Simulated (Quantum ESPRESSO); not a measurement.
# Magnetic state of MoPO5 from several starts, part 2 of 3

Does MoPO5 prefer parallel or opposed moments?

Quantum ESPRESSO 7.5; PBE with U = 2 eV on Mo d (ortho-atomic projectors); plane waves with GBRV 1.5 PBE potentials, no spin-orbit coupling.

So far, absolute magnetization (μB): step 2 (start 1: ferro ++) 2.32.

**3. Start 2: antiferro +−**

pw.in reads:

```
&CONTROL
  calculation = 'scf'
  prefix = 'pwscf'
  outdir = './tmp'
  pseudo_dir = './pseudo'
  disk_io = 'nowf'
/
&SYSTEM
  ibrav = 0
  celldm(1) = 8
  nat = 14
  ntyp = 4
  ecutwfc = 40
  ecutrho = 280
  nbnd = 65
  occupations = 'smearing'
  smearing = 'fd'
  degauss = 0.00734986
  nspin = 2
  starting_magnetization(1) = 0.1429
  starting_magnetization(2) = -0.1429
  starting_magnetization(3) = 0
  starting_magnetization(4) = 0
/
&ELECTRONS
  conv_thr = 2.8d-08
  electron_maxstep = 150
  mixing_beta = 0.3
/
ATOMIC_SPECIES
Mo1    95.9500 mo_pbe_v1.uspp.F.UPF
Mo2    95.9500 mo_pbe_v1.uspp.F.UPF
P      30.9738 p_pbe_v1.5.uspp.F.UPF
O      15.9990 o_pbe_v1.2.uspp.F.UPF
CELL_PARAMETERS alat
   1.4659858720602    0.0000000000000    0.0000000000000
   0.0000000000000    1.4659858720602    0.0000000000000
   0.0000000000000    0.0000000000000    0.9954602289110
ATOMIC_POSITIONS crystal
Mo1     0.0000000000    0.5000000000    0.8053726400
Mo2     0.5000000000    0.0000000000    0.1946273600
P       0.5000000000    0.5000000000    0.5000000000
P       0.0000000000    0.0000000000    0.5000000000
O       0.6929131800    0.5558623400    0.7094239900
O       0.0558623400    0.8070868200    0.7094239900
O       0.9441376600    0.1929131800    0.7094239900
O       0.3070868200    0.4441376600    0.7094239900
O       0.5000000000    0.0000000000    0.7968613400
O       0.0000000000    0.5000000000    0.2031386600
O       0.1929131800    0.0558623400    0.2905760100
O       0.5558623400    0.3070868200    0.2905760100
O       0.4441376600    0.6929131800    0.2905760100
O       0.8070868200    0.9441376600    0.2905760100
K_POINTS automatic
6 6 6 0 0 0
HUBBARD {ortho-atomic}
U Mo1-4d 2.0000
U Mo2-4d 2.0000
```

On the command line:

```sh
OMP_NUM_THREADS=1 mpirun -n 4 pw.x -nk 4 -in pw.in > pw.out
```

Output:

```text
[banner, memory and clock lines left out]
Program PWSCF v.7.5 starts

     Message from routine setup:
     using ibrav=0 with symmetry is DISCOURAGED, use correct ibrav instead

     bravais-lattice index     =            0
     lattice parameter (alat)  =       8.0000  a.u.
     unit-cell volume          =    1095.3513 (a.u.)^3
     number of atoms/cell      =           14
     number of atomic types    =            4
     number of electrons       =        98.00
     number of Kohn-Sham states=           65
     kinetic-energy cutoff     =      40.0000  Ry
     charge density cutoff     =     280.0000  Ry
     scf convergence threshold =      2.8E-08
     mixing beta               =       0.3000
     number of iterations used =            8  plain     mixing
     Exchange-correlation= SLA  PW   PBE  PBE
                           (   1   4   3   4   0   0   0)
     Hubbard projectors: ortho-atomic
     Hubbard parameters of DFT+U (Dudarev formulation) in eV:
     U(Mo1-4d) =  2.0000
     U(Mo2-4d) =  2.0000

     Internal variables: lda_plus_u =T, lda_plus_u_kind = 0

     Internal variables: orbital_resolved =F, hub_pot_fix =F, apply_U = F

     celldm(1)=   8.000000  celldm(2)=   0.000000  celldm(3)=   0.000000
     celldm(4)=   0.000000  celldm(5)=   0.000000  celldm(6)=   0.000000

     crystal axes: (cart. coord. in units of alat)
               a(1) = (   1.465986   0.000000   0.000000 )
               a(2) = (   0.000000   1.465986   0.000000 )
               a(3) = (   0.000000   0.000000   0.995460 )

     reciprocal axes: (cart. coord. in units 2 pi/alat)
               b(1) = (  0.682135  0.000000  0.000000 )
               b(2) = (  0.000000  0.682135  0.000000 )
               b(3) = (  0.000000  0.000000  1.004560 )

     PseudoPot. # 1 for Mo read from file:
     mo_pbe_v1.uspp.F.UPF
     Pseudo is Ultrasoft + core correction, Zval = 14.0

     PseudoPot. # 2 for Mo read from file:
     mo_pbe_v1.uspp.F.UPF
     Pseudo is Ultrasoft + core correction, Zval = 14.0

     PseudoPot. # 3 for P  read from file:
     p_pbe_v1.5.uspp.F.UPF
     Pseudo is Ultrasoft + core correction, Zval =  5.0

     PseudoPot. # 4 for O  read from file:
     o_pbe_v1.2.uspp.F.UPF
     Pseudo is Ultrasoft + core correction, Zval =  6.0

     atomic species   valence    mass     pseudopotential
     Mo1              14.00    95.95000     Mo( 1.00)
     Mo2              14.00    95.95000     Mo( 1.00)
     P                 5.00    30.97380     P ( 1.00)
     O                 6.00    15.99900     O ( 1.00)

     Starting magnetic structure
     atomic species   magnetization
     Mo1             0.143
     Mo2            -0.143
     P               0.000
     O               0.000

      4 Sym. Ops. (no inversion) found ( 2 have fractional translation)

   Cartesian axes

     site n.     atom                  positions (alat units)
         1        Mo1    tau(   1) = (   0.0000000   0.7329929   0.8017164  )
         2        Mo2    tau(   2) = (   0.7329929   0.0000000   0.1937438  )
         3        P      tau(   3) = (   0.7329929   0.7329929   0.4977301  )
         4        P      tau(   4) = (   0.0000000   0.0000000   0.4977301  )
         5        O      tau(   5) = (   1.0158009   0.8148863   0.7062034  )
         6        O      tau(   6) = (   0.0818934   1.1831779   0.7062034  )
         7        O      tau(   7) = (   1.3840925   0.2828080   0.7062034  )
         8        O      tau(   8) = (   0.4501849   0.6510995   0.7062034  )
         9        O      tau(   9) = (   0.7329929   0.0000000   0.7932438  )
        10        O      tau(  10) = (   0.0000000   0.7329929   0.2022165  )
        11        O      tau(  11) = (   0.2828080   0.0818934   0.2892569  )
        12        O      tau(  12) = (   0.8148863   0.4501849   0.2892569  )
        13        O      tau(  13) = (   0.6510995   1.0158009   0.2892569  )
        14        O      tau(  14) = (   1.1831779   1.3840925   0.2892569  )

     number of k points=    44  Fermi-Dirac smearing, width (Ry)=  0.0073
                       cart. coord. in units 2pi/alat
        k(    1) = (   0.0000000   0.0000000   0.0000000), wk =   0.0046296
        k(    2) = (   0.0000000   0.0000000   0.1674267), wk =   0.0092593
        k(    3) = (   0.0000000   0.0000000   0.3348535), wk =   0.0092593
        k(    4) = (   0.0000000   0.0000000  -0.5022802), wk =   0.0046296
        k(    5) = (   0.0000000   0.1136891   0.0000000), wk =   0.0185185
        [... 39 further k-points ...]

     Dense  grid:    86559 G-vectors     FFT dimensions: (  64,  64,  45)

     Smooth grid:    37485 G-vectors     FFT dimensions: (  48,  48,  36)

     Check: negative core charge=   -0.000003
     Generating pointlists ...
     new r_m :   0.1633 (alat units)  1.3067 (a.u.) for type    1
     new r_m :   0.1633 (alat units)  1.3067 (a.u.) for type    2
     new r_m :   0.1488 (alat units)  1.1905 (a.u.) for type    3
     new r_m :   0.1488 (alat units)  1.1905 (a.u.) for type    4

     Initial potential from superposition of free atoms

     starting charge      97.9975, renormalised to      98.0000

     STARTING HUBBARD OCCUPATIONS:

     =================== HUBBARD OCCUPATIONS ===================
     ------------------------ ATOM    1 ------------------------
     Tr[ns(  1)] (up, down, total) =   4.00000  0.00000  4.00000
     Atomic magnetic moment for atom   1 =   4.00000
     [... lines left out ...]
     ------------------------ ATOM    2 ------------------------
     Tr[ns(  2)] (up, down, total) =   0.00000  4.00000  4.00000
     Atomic magnetic moment for atom   2 =  -4.00000
     [... lines left out ...]
     Number of occupied Hubbard levels =    8.0000

     Atomic wfc used for Hubbard projectors are orthogonalized

     Starting wfcs are   74 randomized atomic wfcs

     Self-consistent Calculation

     iteration #  1     ecut=    40.00 Ry     beta= 0.30
     Davidson diagonalization with overlap
     ethr =  1.00E-02,  avg # of iterations =  4.1

     =================== HUBBARD OCCUPATIONS ===================
     ------------------------ ATOM    1 ------------------------
     Tr[ns(  1)] (up, down, total) =   2.05385  0.86224  2.91609
     Atomic magnetic moment for atom   1 =   1.19161
     [... lines left out ...]
     ------------------------ ATOM    2 ------------------------
     Tr[ns(  2)] (up, down, total) =   0.86225  2.05388  2.91613
     Atomic magnetic moment for atom   2 =  -1.19162
     [... lines left out ...]
     Number of occupied Hubbard levels =    5.8322

     negative rho (up, down):  3.858E-05 3.859E-05

     total energy              =    -632.27951343 Ry
     estimated scf accuracy    <       4.37288750 Ry

     total magnetization       =    -0.00 Bohr mag/cell
     absolute magnetization    =     2.91 Bohr mag/cell

     iteration #  2     ecut=    40.00 Ry     beta= 0.30
     Davidson diagonalization with overlap
     ethr =  4.46E-03,  avg # of iterations =  2.0

     negative rho (up, down):  8.237E-05 8.237E-05

     total energy              =    -632.94268543 Ry
     estimated scf accuracy    <       0.35378905 Ry

     total magnetization       =     0.00 Bohr mag/cell
     absolute magnetization    =     2.70 Bohr mag/cell

     [... further iterations left out ...]

     iteration # 13     ecut=    40.00 Ry     beta= 0.30
     Davidson diagonalization with overlap
     ethr =  1.13E-10,  avg # of iterations =  2.0

     negative rho (up, down):  2.918E-04 2.918E-04

     total energy              =    -633.02597357 Ry
     estimated scf accuracy    <       0.00000006 Ry

     total magnetization       =     0.00 Bohr mag/cell
     absolute magnetization    =     2.28 Bohr mag/cell

     iteration # 14     ecut=    40.00 Ry     beta= 0.30
     Davidson diagonalization with overlap
     ethr =  6.06E-11,  avg # of iterations =  2.1

     negative rho (up, down):  2.918E-04 2.918E-04

     Magnetic moment per site  (integrated on atomic sphere of radius R)
     atom   1 (R=0.163)  charge=  7.4016  magn=  0.3957
     atom   2 (R=0.163)  charge=  7.4016  magn= -0.3957
     atom   3 (R=0.149)  charge=  0.8497  magn= -0.0000
     atom   4 (R=0.149)  charge=  0.8497  magn= -0.0000
     atom   5 (R=0.149)  charge=  4.2612  magn=  0.0153
     atom   6 (R=0.149)  charge=  4.2612  magn=  0.0153
     atom   7 (R=0.149)  charge=  4.2612  magn=  0.0153
     atom   8 (R=0.149)  charge=  4.2612  magn=  0.0153
     atom   9 (R=0.149)  charge=  4.1660  magn=  0.0495
     atom  10 (R=0.149)  charge=  4.1660  magn= -0.0495
     atom  11 (R=0.149)  charge=  4.2612  magn= -0.0153
     atom  12 (R=0.149)  charge=  4.2612  magn= -0.0153
     atom  13 (R=0.149)  charge=  4.2612  magn= -0.0153
     atom  14 (R=0.149)  charge=  4.2612  magn= -0.0153

     End of self-consistent calculation

     =================== HUBBARD OCCUPATIONS ===================
     ------------------------ ATOM    1 ------------------------
     Tr[ns(  1)] (up, down, total) =   2.43652  1.54344  3.97996
     Atomic magnetic moment for atom   1 =   0.89308
     [... lines left out ...]
     ------------------------ ATOM    2 ------------------------
     Tr[ns(  2)] (up, down, total) =   1.54345  2.43653  3.97998
     Atomic magnetic moment for atom   2 =  -0.89308
     [... lines left out ...]
     Number of occupied Hubbard levels =    7.9599

     [... lines left out ...]
     the Fermi energy is     8.6200 ev

!    total energy              =    -633.02597364 Ry
     estimated scf accuracy    <          9.4E-09 Ry
     smearing contrib. (-TS)   =      -0.00001721 Ry
     internal energy E=F+TS    =    -633.02595642 Ry

     The total energy is F=E-TS. E is the sum of the following terms:
     one-electron contribution =    -244.24972583 Ry
     hartree contribution      =     171.68772956 Ry
     xc contribution           =    -124.38641307 Ry
     ewald contribution        =    -436.37019715 Ry
     Hubbard energy            =       0.29265006 Ry

     total magnetization       =    -0.00 Bohr mag/cell
     absolute magnetization    =     2.28 Bohr mag/cell

     convergence has been achieved in  14 iterations
```

Run time: 5.6 min. Hardware: 4 MPI ranks of Intel Xeon at 2.70GHz, shared host; peak memory 1.3 GiB; 22 min of CPU time.

Spin moment in the atom's sphere by atom:

```
atom  spin moment in the atom's sphere (μB)
 Mo1                                  0.396
 Mo2                                 -0.396
  P3                                  0.000
  P4                                  0.000
  O5                                  0.015
  O6                                  0.015
  O7                                  0.015
  O8                                  0.015
  O9                                  0.050
 O10                                 -0.050
 O11                                 -0.015
 O12                                 -0.015
 O13                                 -0.015
 O14                                 -0.015
```

Numbers from this step:

```yaml
smearing_term_ts: 2.34e-4 eV
magnetization: 0 μB
absolute_magnetization: 2.283 μB
final_state: antiferromagnetic
```

Spin density in the ac plane at fractional y = 0.000, with atoms of Mo and P and O within 0.2 Å of it.

Ten even steps from '0' (-0.23 e/Å³) to '9' (0.09 e/Å³), each cell a mean:
```
77777777777777777
77777778997777777
77777778997777777
77777777777777777
77777777777777777
77777777777777777
76677776666777667
76657766666676567
77667765035677667
77777765455677777
77777766666677777
```
Columns run along a (6.2 Å), rows up along c (4.2 Å). Atoms in or near the plane, at fractional coordinates: Mo at (0.50, 0.19), P at (0.00, 0.50), O at (0.50, 0.80).

Valence density in the ac plane at fractional y = 0.000, with atoms of Mo and P and O within 0.2 Å of it. It is the smooth field of the valence electrons, not physical close to the nuclei.

Values in e/Å³, 6 rows by 16 columns, each cell a mean:
```
0.1 0.1 0.0 0.0 0.1 0.2 0.9 3.1 4.1 1.8 0.4 0.1 0.0 0.0 0.1 0.1
0.4 0.3 0.1 0.1 0.0 0.2 1.0 4.2 5.4 2.3 0.4 0.1 0.0 0.1 0.2 0.3
0.7 0.4 0.4 0.2 0.1 0.1 0.2 0.5 0.6 0.3 0.1 0.1 0.2 0.3 0.5 0.5
0.6 1.1 2.0 2.2 1.1 0.4 0.4 1.2 1.5 0.7 0.3 0.6 1.7 2.3 1.5 0.7
0.4 0.8 2.6 3.8 1.8 0.8 2.5 4.7 3.3 4.5 1.1 1.1 3.0 3.6 1.5 0.5
0.1 0.1 0.3 0.4 0.3 0.3 1.4 3.7 3.8 2.8 0.6 0.3 0.4 0.4 0.2 0.1
```
Columns run along a (6.2 Å), rows up along c (4.2 Å). Atoms in or near the plane, at fractional coordinates: Mo at (0.50, 0.19), P at (0.00, 0.50), O at (0.50, 0.80).

**4. Ranking**

An order is kept where moments of 0.15 μB or more survive with the typed signs; meshes match where a doubled cell samples the same k points as the first cell.

Orders:

```
       start        final state  typed order kept  energy over the lowest (meV a seeded atom)  largest site moment (μB)  net moment (μB a cell of the first run)  mesh matched  CPU time (s)
    ferro ++      ferromagnetic               yes                                       1.622                    0.4023                                        2           yes          1157
antiferro +-  antiferromagnetic               yes                                           0                    0.3957                                        0           yes          1333
```

**5. The lowest state again, with its states saved**

pw.in, as its differences from that of step 3:

```diff
@@ -5,3 +5,3 @@
   pseudo_dir = './pseudo'
-  disk_io = 'nowf'
+  disk_io = 'low'
 /
@@ -14,3 +14,3 @@
   ecutrho = 280
-  nbnd = 65
+  nbnd = 69
   occupations = 'smearing'
```

Output:

```text
     [... lines left out ...]
Program PWSCF v.7.5 starts
     [... lines left out ...]
     number of atoms/cell      =           14
     [... lines left out ...]
     number of electrons       =        98.00
     number of Kohn-Sham states=           69
     kinetic-energy cutoff     =      40.0000  Ry
     charge density cutoff     =     280.0000  Ry
     scf convergence threshold =      2.8E-08
     [... lines left out ...]
      4 Sym. Ops. (no inversion) found ( 2 have fractional translation)
     [... lines left out ...]
     number of k points=    44  Fermi-Dirac smearing, width (Ry)=  0.0073
     [... lines left out ...]
     iteration # 14     ecut=    40.00 Ry     beta= 0.30
     [... lines left out ...]
     Magnetic moment per site  (integrated on atomic sphere of radius R)
     atom   1 (R=0.163)  charge=  7.4016  magn=  0.3957
     atom   2 (R=0.163)  charge=  7.4016  magn= -0.3957
     atom   3 (R=0.149)  charge=  0.8497  magn= -0.0000
     atom   4 (R=0.149)  charge=  0.8497  magn= -0.0000
     atom   5 (R=0.149)  charge=  4.2612  magn=  0.0153
     atom   6 (R=0.149)  charge=  4.2612  magn=  0.0153
     atom   7 (R=0.149)  charge=  4.2612  magn=  0.0153
     atom   8 (R=0.149)  charge=  4.2612  magn=  0.0153
     atom   9 (R=0.149)  charge=  4.1660  magn=  0.0495
     atom  10 (R=0.149)  charge=  4.1660  magn= -0.0495
     atom  11 (R=0.149)  charge=  4.2612  magn= -0.0153
     atom  12 (R=0.149)  charge=  4.2612  magn= -0.0153
     atom  13 (R=0.149)  charge=  4.2612  magn= -0.0153
     atom  14 (R=0.149)  charge=  4.2612  magn= -0.0153
     [... lines left out ...]
     Tr[ns(  1)] (up, down, total) =   2.43650  1.54347  3.97997
     [... lines left out ...]
     Tr[ns(  2)] (up, down, total) =   1.54347  2.43650  3.97997
     [... lines left out ...]
     the Fermi energy is     8.6201 ev
!    total energy              =    -633.02597364 Ry
     estimated scf accuracy    <          3.6E-09 Ry
     smearing contrib. (-TS)   =      -0.00001722 Ry
     [... lines left out ...]
     total magnetization       =     0.00 Bohr mag/cell
     absolute magnetization    =     2.28 Bohr mag/cell
     convergence has been achieved in  14 iterations
```

Elapsed: 5.3 min, on 4 MPI ranks; peak memory 1.4 GiB; 21 min of CPU time.

Numbers from this step:

| Item | Value |
| --- | --- |
| smearing term TS | 2.34e-4 eV |
| magnetization | 0 μB |
| absolute magnetization | 2.283 μB |
| final state | antiferromagnetic |
| largest moment | 0.3957 μB |

(Part 2 of 3 ends here.)

[Logs and program files are shortened in this print: banners, set-up blocks, solver, clock and traceback lines can be left out without a mark of their own.]

[Logs are printed without paths, hosts, clocks, repeated set-up lines and the standing remarks that a program may print on its own settings, such as how far it seeks lower states.]

[Hosts, paths, dates, database ids (printed as entryN), source tags and the programs' standing remarks are cut or masked in the printed files.]

[Where a cell is said to come from a database of computed structures, the database is the Materials Project.]
